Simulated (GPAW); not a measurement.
# BaO2 (Cmmm): G0W0 with GPAW, start to end

How does a plane-wave GW calculation on BaO2 (Cmmm) run from the first input to the gap?

Method: LDA and many-body steps on it, plane waves, in GPAW 26.7.0.

### 1. The structure

Symmetry: Cmmm, No. 65, orthorhombic system. Conventional cell: a = 3.875 Å, b = 7.921 Å, c = 3.664 Å, α = 90.00°, β = 90.00°, γ = 90.00°. Nearest to Ba lie 8 O at 2.77 Å. Nearest to O lie 1 O at 1.52 Å and 4 Ba at 2.77 Å. Farther neighbours and most contacts between anions are not listed.

The cell and positions are those that the Materials Project relaxed with its own functionals (PBE, PBE+U or r2SCAN), kept fixed. Spin-orbit coupling is left out unless a step names it.

### 2. Ground state

This step: GPAW 26.7.0; DFT, LDA, plane waves, PAW.

The ground-state density comes first.

File run.py:

```python
import json
import numpy as np
from gpaw.mpi import world
from ase import Atoms
from gpaw import GPAW, PW, FermiDirac

atoms = Atoms(['Ba', 'O', 'O'],
    cell=[[1.9377000000, -3.9604690000, 0.0000000000],
      [1.9377000000, 3.9604690000, 0.0000000000],
      [0.0000000000, 0.0000000000, 3.6637400000]],
    scaled_positions=[[0.0000000000, 0.0000000000, 0.0000000000],
      [0.4038530000, 0.5961470000, 0.5000000000],
      [0.5961470000, 0.4038530000, 0.5000000000]],
    pbc=(True, True, True))
calc = GPAW(mode=PW(600),
    xc='LDA',
    kpts={'size': (8, 8, 6), 'gamma': True},
    occupations=FermiDirac(0.001),
    nbands=-7,
    convergence={'density': 1e-6, 'bands': -3},
    maxiter=100,
    txt='gs.txt')
atoms.calc = calc
res = {'energy': atoms.get_potential_energy()}
kpts = calc.get_ibz_k_points()
res['kpts'] = kpts
res['eigenvalues'] = [calc.get_eigenvalues(kpt=k) for k in range(len(kpts))]
res['n_electrons'] = calc.get_number_of_electrons()
calc.write('gs.gpw')

if world.rank == 0:
    with open('result.json', 'w') as f:
        json.dump(res, f, default=lambda x: x.tolist())
```

On the command line:

```bash
$ mpirun -n 4 gpaw python run.py
```

Numbers of over 12 decimals in the logs are rounded to 6 here.

Log:

```text
__  _  _
 | _ |_)|_||  |
 |__||  | ||/\| - 26.7.0

Input parameters:
  mode=PW(ecut=600.0),
  convergence={'density': 1e-06, 'bands': -3},
  kpts=MonkhorstPack(size=(8, 8, 6), gamma=True),
  maxiter=100,
  nbands=-7,
  occupations=Occupations(name='fermi-dirac', width=0.001, fixmagmom=False),
  xc=XC(name='LDA')
  [... matrices ...]
Diagonalizing LCAO Hamiltonian
Converting LCAO to pw mode

             O
            O

        Ba

Atoms  # Å, Bohr magnetons
|   | symbol |        x |         y |        z |    initial magnetic moments |
| 0 |     Ba | 0.000000 |  0.000000 | 0.000000 | ( 0.0000,  0.0000,  0.0000) |
| 1 |      O | 1.937700 |  0.761574 | 1.831870 | ( 0.0000,  0.0000,  0.0000) |
| 2 |      O | 1.937700 | -0.761574 | 1.831870 | ( 0.0000,  0.0000,  0.0000) |

Unit cell  # Å
| periodic |        x |         y |        z |  lengths |     angles |
|      yes | 1.937700 | -3.960469 | 0.000000 | 4.409081 |  90.000000 |
|      yes | 1.937700 |  3.960469 | 0.000000 | 4.409081 |  90.000000 |
|      yes | 0.000000 |  0.000000 | 3.663740 | 3.663740 | 127.858670 |

Number of symmetries: 8
Symmetry operations  # r_c * U_cc + t_c -> r_c
|   | kind |            matrix            |
| 0 |  E   |  1, 0, 0,  0, 1, 0,  0, 0, 1 |
| 1 |  σ   |  1, 0, 0,  0, 1, 0,  0, 0,-1 |
| 2 |  σ   |  0, 1, 0,  1, 0, 0,  0, 0, 1 |
| 3 |  C2  |  0, 1, 0,  1, 0, 0,  0, 0,-1 |
| 4 |  σ   |  0,-1, 0, -1, 0, 0,  0, 0, 1 |
| 5 |  C2  |  0,-1, 0, -1, 0, 0,  0, 0,-1 |
| 6 |  C2  | -1, 0, 0,  0,-1, 0,  0, 0, 1 |
| 7 |  i   | -1, 0, 0,  0,-1, 0,  0, 0,-1 |

BZ-sampling:
  Number of BZ points: 384
  Number of IBZ points: 84

  Monkhorst-Pack size: [8, 8, 6]
  Monkhorst-Pack shift: [0.0625, 0.0625, 0.083333]

K-points  # in reciprocal-cell coordinates
|     |                                coordinates |     weight |
|   0 | (  0.00000000,   0.00000000,   0.00000000) | 0.00260417 |
|   1 | (  0.00000000,   0.00000000,   0.16666667) | 0.00520833 |
|   2 | (  0.00000000,   0.00000000,   0.33333333) | 0.00520833 |
|   3 | (  0.00000000,   0.00000000,   0.50000000) | 0.00260417 |
|   4 | (  0.12500000,  -0.12500000,   0.00000000) | 0.00520833 |
|   5 | (  0.12500000,  -0.12500000,   0.16666667) | 0.01041667 |
|   6 | (  0.12500000,  -0.12500000,   0.33333333) | 0.01041667 |
|   7 | (  0.12500000,  -0.12500000,   0.50000000) | 0.00520833 |
|   8 | (  0.12500000,   0.00000000,   0.00000000) | 0.01041667 |
|   9 | (  0.12500000,   0.00000000,   0.16666667) | 0.02083333 |
| ... |                                            |            |
|  83 | (  0.50000000,   0.50000000,   0.50000000) | 0.00260417 |

Plane wave coefficients: 1896
Cutoff: 600.0 eV

Spin-components: 1 (collinear spins)
Bands:           18
Projectors:      16
Spin-degeneracy: 2
Datatype:        complex128

  Storage: CPU
  Wave functions: 45_747_072 bytes (11_436_768 per core)
  Projectors: 58_454_592 bytes (14_613_648 per core)
  [... matrices ...]
Parallelization:
  kpt:    4
  domain: 1
  band:   1

Density:
  Valence electrons: 22.0
  Components: 1
  Grid points: [25 25 21]
  Charge: 0.0  # |e|

Potential:
  Grid points: [25 25 21]

species:
  Ba:
    name:    Barium
    Z:       56.0
    valence: 10
    core:    46
    charge:  0.0  # [|e|]
    compensation charges:
      type: gauss
      rc: 0.37  # [Å]
      lmax: 2
    cutoffs:
      filter: 2.06  # [Å]
      core: 2.33  # [Å]
    projectors
    | kind |    occ | energy [eV] | rcut [Å] |
    |   5s |  2.000 |     -33.774 |    1.164 |
    |   6s |  2.000 |      -3.346 |    1.164 |
    |   5p |  6.000 |     -18.813 |    1.164 |
    |    p |        |       0.000 |    1.164 |
    |    d |        |       0.000 |    1.164 |
    |    d |        |      27.211 |    1.164 |

    Using partial waves for Ba as LCAO basis

  O:
    name:    Oxygen
    Z:       8.0
    valence: 6
    core:    2
    charge:  0.0  # [|e|]
    compensation charges:
      type: gauss
      rc: 0.21  # [Å]
      lmax: 2
    cutoffs:
      filter: 1.17  # [Å]
      core: 0.83  # [Å]
    projectors
    | kind |    occ | energy [eV] | rcut [Å] |
    |   2s |  2.000 |     -23.752 |    0.688 |
    |   2p |  4.000 |      -9.195 |    0.598 |
    |    s |        |       3.459 |    0.688 |
    |    p |        |      18.016 |    0.598 |
    |    d |        |       0.000 |    0.619 |

    Using partial waves for O as LCAO basis

Reference energy: -225163.589689  # eV

eigensolver:
  PPCG
  Converge bands: -3
  niter=2

density mixing:
  MSR1-Mixer
  Pratt-step length: 0.05
  Maximum mixing coefficient: 0.75
  Old densities: 10
  SVD Regularization: 0.005
  Good broyden scale: 1.0
  Trust region scale: 1.0
  Backstep threshold: 4.0
  History deletion threshold: 6.0
  Fourier metric: weight=20.0, sigma=0.015

occupation numbers:
  Fermi-Dirac:
    width: 0.0010  # eV

poisson solver:
  ecut: 4800.0  # eV

xc functional:
  name: None

Initialization done in: 1.798 s

convergence criteria:
- Maximum integral of absolute [dens]ity change: 1e-06 electrons / valence electron
- Maximum [total energy] change in last 3 cyles: 0.0005 eV / valence electron
- Maximum integral of absolute [eigenst]ate change: 4e-08 eV^2 / valence electron
maximum number of iterations: 100

SCF iterations
|iter     |     time |      energy | eigst |  dens |
|iter:   1|  |  -20.482723 | +2.00 |       |
|iter:   2|  |  -20.240825 | +0.18 | -0.98 |
|iter:   3|  |  -19.277792 | -0.88 | -1.02 |
|iter:   4|  |  -19.229977 | -2.15 | -1.54 |
|iter:   5|  |  -19.223634 | -2.36 | -1.99 |
|iter:   6|  |  -19.223529c| -4.25 | -2.73 |
|iter:   7|  |  -19.223531c| -4.58 | -3.26 |
|iter:   8|  |  -19.223530c| -5.91 | -3.95 |
|iter:   9|  |  -19.223530c| -6.41 | -4.61 |
|iter:  10|  |  -19.223530c| -6.87 | -5.52 |
|iter:  11|  |  -19.223530c| -3.93 | -6.29c|
|iter:  12|  |  -19.223530c| -4.26 | -6.75c|
|iter:  13|  |  -19.223530c| -4.93 | -7.56c|
|iter:  14|  |  -19.223530c| -5.17 | -7.90c|
|iter:  15|  |  -19.223530c| -5.69 | -8.50c|
|iter:  16|  |  -19.223530c| -6.01 | -8.86c|
|iter:  17|  |  -19.223530c| -6.71 | -9.43c|
|iter:  18|  |  -19.223530c| -7.46c| -9.81c|

Converged in 18 steps
SCF loop duration: 24.976 s (1.388 s/step)
Energy contributions relative to reference atoms: (reference = -225163.589689)
  [... matrices ...]
Energy contributions:
  Kinetic:          11.528807
  Coulomb:         -10.500846
  Zero:              0.272700
  External:          0.000000
  Xc:              -20.524192
  Entropy:          -0.000000
  Spinorbit:         0.000000
  ----------------------------
  Free energy:     -19.223530
  Extrapolated:    -19.223530

dipole moment: (-23.369974, 0.000000, -22.093593)  # |e|*Ang

Fermi level: 5.991
Eigenvalues  # (at kpt = [0.000, 0.000, 0.000])
| band index |      eig [eV] | occ [0-2] |
|          0 |       -20.932 |     2.000 |
|        ... |               |           |
|          3 |        -5.789 |     2.000 |
|          4 |        -5.613 |     2.000 |
|          5 |        -5.570 |     2.000 |
|          6 |        -0.126 |     2.000 |
|          7 |         2.365 |     2.000 |
|          8 |         2.580 |     2.000 |
|          9 |         4.626 |     2.000 |
|         10 |         5.408 |     2.000 |
|         11 |         7.746 |     0.000 |
|         12 |         9.043 |     0.000 |
|         13 |        10.175 |     0.000 |
|         14 |        11.004 |     0.000 |
|         15 |        12.465 |     0.000 |
|         16 |        13.309 |     0.000 |
|         17 |        13.900 |     0.000 |

Gap: 2.181 eV
Transition (v -> c):
  (s=0, k=83, n=10, [0.50, 0.50, 0.50]) -> (s=0, k=0, n=11, [0.00, 0.00, 0.00])
Direct/indirect transitions are different
Direct gap: 2.338 eV
Transition at: (s=0, k=0, n=10, [0.00, 0.00, 0.00])
# Writing to gs.gpw (mode='')
  [... matrices ...]
```

Run time: 29 s. Hardware: 4 MPI ranks of Arm Neoverse N1, shared host; peak memory 0.7 GiB.

This step gave:

```
total energy               : -19.22 eV
gap                        : 2.181 eV
k of the valence top       : 0.5, 0.5, 0.5
k of the conduction bottom : 0, 0, 0
least direct gap           : 2.338 eV
```

The gap is indirect, with the least direct gap 0.16 eV higher.

### 3. Empty states on the mesh, 4×4×4 mesh, 268 bands

The sums over transitions need many empty states on a uniform mesh; this step solves for them.

File run.py:

```python
import json
import numpy as np
from gpaw.mpi import world
from gpaw import GPAW

calc = GPAW('gs.gpw').fixed_density(kpts={'size': (4, 4, 4), 'gamma': True},
    parallel={'domain': 1, 'band': 1},
    txt='nscf.txt')
calc.diagonalize_full_hamiltonian(nbands=268)
calc.write('full.gpw', mode='all')
res = {}
kpts = calc.get_ibz_k_points()
res['kpts'] = kpts
res['eigenvalues'] = [calc.get_eigenvalues(kpt=k) for k in range(len(kpts))]
res['n_electrons'] = calc.get_number_of_electrons()

if world.rank == 0:
    with open('result.json', 'w') as f:
        json.dump(res, f, default=lambda x: x.tolist())
```

On the command line:

```bash
$ mpirun -n 4 gpaw python run.py
```

Log:

```text
Diagonalizing LCAO Hamiltonian
Converting LCAO to pw mode
convergence criteria:
- Maximum integral of absolute [eigenst]ate change: 4e-08 eV^2 / valence electron
maximum number of iterations: 100

SCF iterations
|iter     |     time |      energy | eigst |  dens |
|iter:   1|  |             | +2.00 |       |
|iter:   2|  |             | +0.30 |       |
|iter:   3|  |             | -1.21 |       |
[...]
|iter:  31|  |             | -7.14 |       |
|iter:  32|  |             | -7.35 |       |
|iter:  33|  |             | -7.40c|       |
SCF steps: 33
  __  _  _
 | _ |_)|_||  |
 |__||  | ||/\| - 26.7.0

Input parameters:
  mode=PW(ecut=600.0),
  convergence={'density': 1e-06, 'bands': -3},
  gpts=array([25, 25, 21]),
  kpts=MonkhorstPack(size=(4, 4, 4), gamma=True),
  maxiter=100,
  nbands=18,
  occupations=Occupations(name='fermi-dirac', width=0.001, fixmagmom=False),
  parallel={'domain': 1, 'band': 1},
  xc=XC(name='LDA')
Matrix size: 1891x1891
# Writing to full.gpw (mode='all')
  [... matrices ...]

timing:  # [seconds]
  Total: 65.007  # ━━━━━━━━━━━━━━━━━━━━━━━━━━━━━━━━━━━━━━━━━━━━━━━━━━━━━━━━━━
```

Wall time 79 s (4 MPI ranks); peak memory 2 GiB; 5.3 min of CPU time.

Numbers from this step:

* gap: 2.181 eV
* k of the valence top: 0.5, 0.5, 0.5
* k of the conduction bottom: 0, 0, 0
* least direct gap: 2.338 eV
* k points computed: 21
* lowest point of the top converged band, above the valence top: 146.6673 eV

On this mesh the gap is 2.181 eV.

### 4. Screening and self-energy, 4×4×4 mesh, 120 bands, screening to 96 eV

Now the one-shot GW correction: screening in the RPA, then the self-energy of the levels asked for.

This step: G0W0 on LDA, plane waves, PAW.

File run.py:

```python
import json
import numpy as np
from gpaw.mpi import world
from gpaw.response.g0w0 import G0W0

gw = G0W0('full.gpw',
    filename='gw',
    kpts=[0, 20],
    bands=(9, 13),
    ecut=96,
    nbands=120,
    integrate_gamma='WS',
    ppa=True)
gw.calculate()
res = {mode: {k: v for k, v in r.items() if k != 'sigma_eskwn'}
       for mode, r in gw.all_results.items()}

if world.rank == 0:
    with open('result.json', 'w') as f:
        json.dump(res, f, default=lambda x: x.tolist())
```

On the command line:

```bash
$ mpirun -n 4 gpaw python run.py
```

Log:

```text
Using integrator: PointIntegrator
FrequencyGridDescriptor(from 0.000+0.000j to 0.000+27.211j eV, 2 points)
Nonperiodic BCs:  [False False False]
Using integrator: PointIntegrator
FrequencyGridDescriptor(from 0.000+0.000j to 0.000+27.211j eV, 2 points)
Nonperiodic BCs:  [False False False]
  ___  _ _ _
 |   || | | |
 | | || | | |
 |__ ||_____|
 |___|

BZ k-points: Symmetries present (total): 8

  [... matrices ...]
64 k-points: 4 x 4 x 4 Monkhorst-Pack grid + [1/8,1/8,1/8]
21 k-points in the irreducible part of the Brillouin zone
       k-points in crystal coordinates                weights
   0:     0.00000000    0.00000000    0.00000000          1/64
   1:     0.00000000    0.00000000    0.25000000          2/64
   2:     0.00000000    0.00000000    0.50000000          1/64
   3:     0.25000000   -0.25000000    0.00000000          2/64
   4:     0.25000000   -0.25000000    0.25000000          4/64
   5:     0.25000000   -0.25000000    0.50000000          2/64
   6:     0.25000000    0.00000000    0.00000000          4/64
   7:     0.25000000    0.00000000    0.25000000          8/64
   8:     0.25000000    0.00000000    0.50000000          4/64
   9:     0.25000000    0.25000000    0.00000000          2/64
          ...
  20:     0.50000000    0.50000000    0.50000000          1/64

Distributing spins, k-points and bands (1 x 2 x 4) over 4 processes
Number of blocks: 1

Quasi particle states:
k-points (IBZ indices): [0, 20]
Band range: (9, 13)
  [... matrices ...]
Computational parameters:
Plane wave cut-off: 96 eV
Number of bands: 120
Coulomb cutoff: None
Broadening: 0.1 eV

fxc modes: GW
Kernel: RPA
Using Godby-Needs plasmon-pole approximation:
  Fitting energy: i*E0, E0 = 1.000 Hartree
Summing all q:

Calculating screened Coulomb potential
No Coulomb truncation
FrequencyGridDescriptor(from 0.000+0.000j to 0.000+27.211j eV, 2 points)
Removing empty qpoint cache files...

Calculating chi0 body with:
    Ground state adapter containing:
    Number of spins: 1
    Number of kpoints: 64
    Number of irreducible kpoints: 21
    Number of completely occupied states: 11
    Number of partially occupied states: 11
    Occupied states memory: 2.202988 M / cpu

    Linear response parametrization:
    q_c: [0.0, 0.0, 0.0]
    Number of frequency points: 2
    Planewave cutoff: 96.0
    Number of bands: 120
    Number of planewaves: 125
    Broadening (eta): 1e-06
    comm.size: 4
    kncomm.size: 4
    blockcomm.size: 1

    Memory estimate of potentially large arrays:
        chi0_wGG: 0.476837 M / cpu
Integrating chi0 body.

Symmetries of q_c:
    Direct symmetries (Uq -> q): 8
    Indirect symmetries (TUq -> q): 0
In total 8 allowed symmetries.

  [... matrices ...]
21 groups of equivalent kpoints. 67.1875% reduction.

Integral kind: response function
Integrating chi0 head and wings.

Symmetries of q_c:
    Direct symmetries (Uq -> q): 8
    Indirect symmetries (TUq -> q): 0
In total 8 allowed symmetries.

  [... matrices ...]
21 groups of equivalent kpoints. 67.1875% reduction.

Integral kind: response function wings

Calculating chi0 body with:
    Ground state adapter containing:
    Number of spins: 1
    Number of kpoints: 64
    Number of irreducible kpoints: 21
    Number of completely occupied states: 11
    Number of partially occupied states: 11
    Occupied states memory: 2.202988 M / cpu

[... the further q-points ...]

Results:
f:      Occupation numbers
eps:     KS-eigenvalues [eV]
vxc:     KS vxc [eV]
exx:     Exact exchange [eV]
sigma:   Self-energies [eV]
dsigma:  Self-energy derivatives
Z:       Renormalization factors
qp:      QP-energies [eV]

k-point 0 (0): (0.000, 0.000, 0.000)                GW
band       f     eps     vxc     exx   sigma  dsigma       Z      qp
                                                                   GW
   9   1.000   4.626 -18.912 -24.420   4.505  -0.301   0.769   3.855
  10   1.000   5.408 -20.695 -26.125   4.638  -0.303   0.768   4.800
  11   0.000   7.746 -10.736  -5.604  -3.702  -0.168   0.856   8.970
  12   0.000   9.043 -11.786  -6.547  -3.754  -0.184   0.845  10.297

k-point 1 (20): (0.500, 0.500, 0.500)                GW
band       f     eps     vxc     exx   sigma  dsigma       Z      qp
                                                                   GW
   9   1.000   4.989 -19.695 -25.019   4.399  -0.293   0.773   4.274
  10   1.000   5.565 -20.994 -26.430   4.687  -0.302   0.768   4.989
  11   0.000   8.053 -15.455  -9.805  -3.742  -0.225   0.817   9.612
  12   0.000  11.078 -17.673 -10.655  -4.448  -0.263   0.792  13.112
```

Wall time 2.1 min (4 MPI ranks); peak memory 1.4 GiB; 8.3 min of CPU time.

This step gave:

```
G0W0 gap on the points computed              : 3.981 eV
least direct G0W0 gap on the computed points : 4.169 eV
Z at the valence top                         : 0.7681
Z at the conduction bottom                   : 0.8558
starting gap on the mesh                     : 2.181 eV
k of the valence top                         : 0.5, 0.5, 0.5
k of the conduction bottom                   : 0, 0, 0
```

The gap on the mesh goes from 2.18 eV to 3.98 eV, a correction of +1.80 eV.

Limits: finite bands, cutoff and mesh; no spin-orbit coupling; coarse k mesh. v1 is the top filled band, c1 the lowest empty one. The levels before and after the correction (eV, zero at the valence-band top of each column):

|  | conduction bottom | valence top |
| --- | --- | --- |
| Kohn-Sham | 2.18 | 0.00 |
| G0W0 | 3.98 | 0.00 |

|  | level | energy (eV) |
| --- | --- | --- |
| Kohn-Sham | Γ v2 | -0.939 |
| Kohn-Sham | Γ v1 | -0.157 |
| Kohn-Sham | Γ c1 | 2.181 |
| Kohn-Sham | Γ c2 | 3.479 |
| Kohn-Sham | (0.5 0.5 0.5) v2 | -0.575 |
| Kohn-Sham | (0.5 0.5 0.5) v1 | 0.000 |
| Kohn-Sham | (0.5 0.5 0.5) c1 | 2.489 |
| Kohn-Sham | (0.5 0.5 0.5) c2 | 5.513 |
| G0W0 | Γ v2 | -1.133 |
| G0W0 | Γ v1 | -0.188 |
| G0W0 | Γ c1 | 3.981 |
| G0W0 | Γ c2 | 5.308 |
| G0W0 | (0.5 0.5 0.5) v2 | -0.715 |
| G0W0 | (0.5 0.5 0.5) v1 | 0.000 |
| G0W0 | (0.5 0.5 0.5) c1 | 4.623 |
| G0W0 | (0.5 0.5 0.5) c2 | 8.123 |

### 5. Where the time went

Times are wall times on 4 MPI ranks of Arm Neoverse N1, shared host, good to a factor of about two.

| step | time | share | memory (GiB) |
| --- | --- | --- | --- |
| ground state | 29 s | 13 % | 0.7 |
| empty states on the mesh | 79 s | 34 % | 2.0 |
| screening and self-energy | 2.1 min | 53 % | 1.4 |

### 6. Outcome

| Item | Value |
| --- | --- |
| LDA gap | 2.18 eV, indirect |
| G0W0 gap on the mesh | 3.98 eV |
| GW settings | 4×4×4 mesh, 120 bands, screening to 96 eV, Godby-Needs plasmon pole |
| known limits | not at the basis limit; no spin-orbit coupling; coarse k mesh |

**Reading.** G0W0 moves the gap on the mesh from 2.18 eV to 3.98 eV (+1.80 eV), with Z of 0.77 and 0.86 at the edges. Only 2 of the mesh's irreducible points were corrected, so a valley elsewhere could overtake. The dearest step here is «screening and self-energy». Bands and cutoff are finite, so the gap is not at the basis limit. The miss can reach some tenths of an eV and take either sign; the mesh is an error of its own. These stock PAW sets were not made for GW. In the G0W0 run levels were corrected at 2 k points alone, so a gap called «on the mesh» is the least over those, and an edge elsewhere would be missed. The 4×4×4 mesh is coarse for this cell, which bears on the long-range parts of exchange and screening. The many-body steps are scalar-relativistic: spin-orbit coupling is not in them.

[Paths, hosts, dates, memory and timing lines, banners, echoed tables and standing remarks are left out of the program output.]

[Logs are printed without paths, hosts, clocks, repeated set-up lines and the standing remarks that a program may print on its own settings, such as how far it seeks lower states.]

[Runs of the session that timed out or met a known fault of the program may be left out.]

[Hosts, paths, dates, database ids (printed as entryN), source tags and the programs' standing remarks are cut or masked in the printed files.]
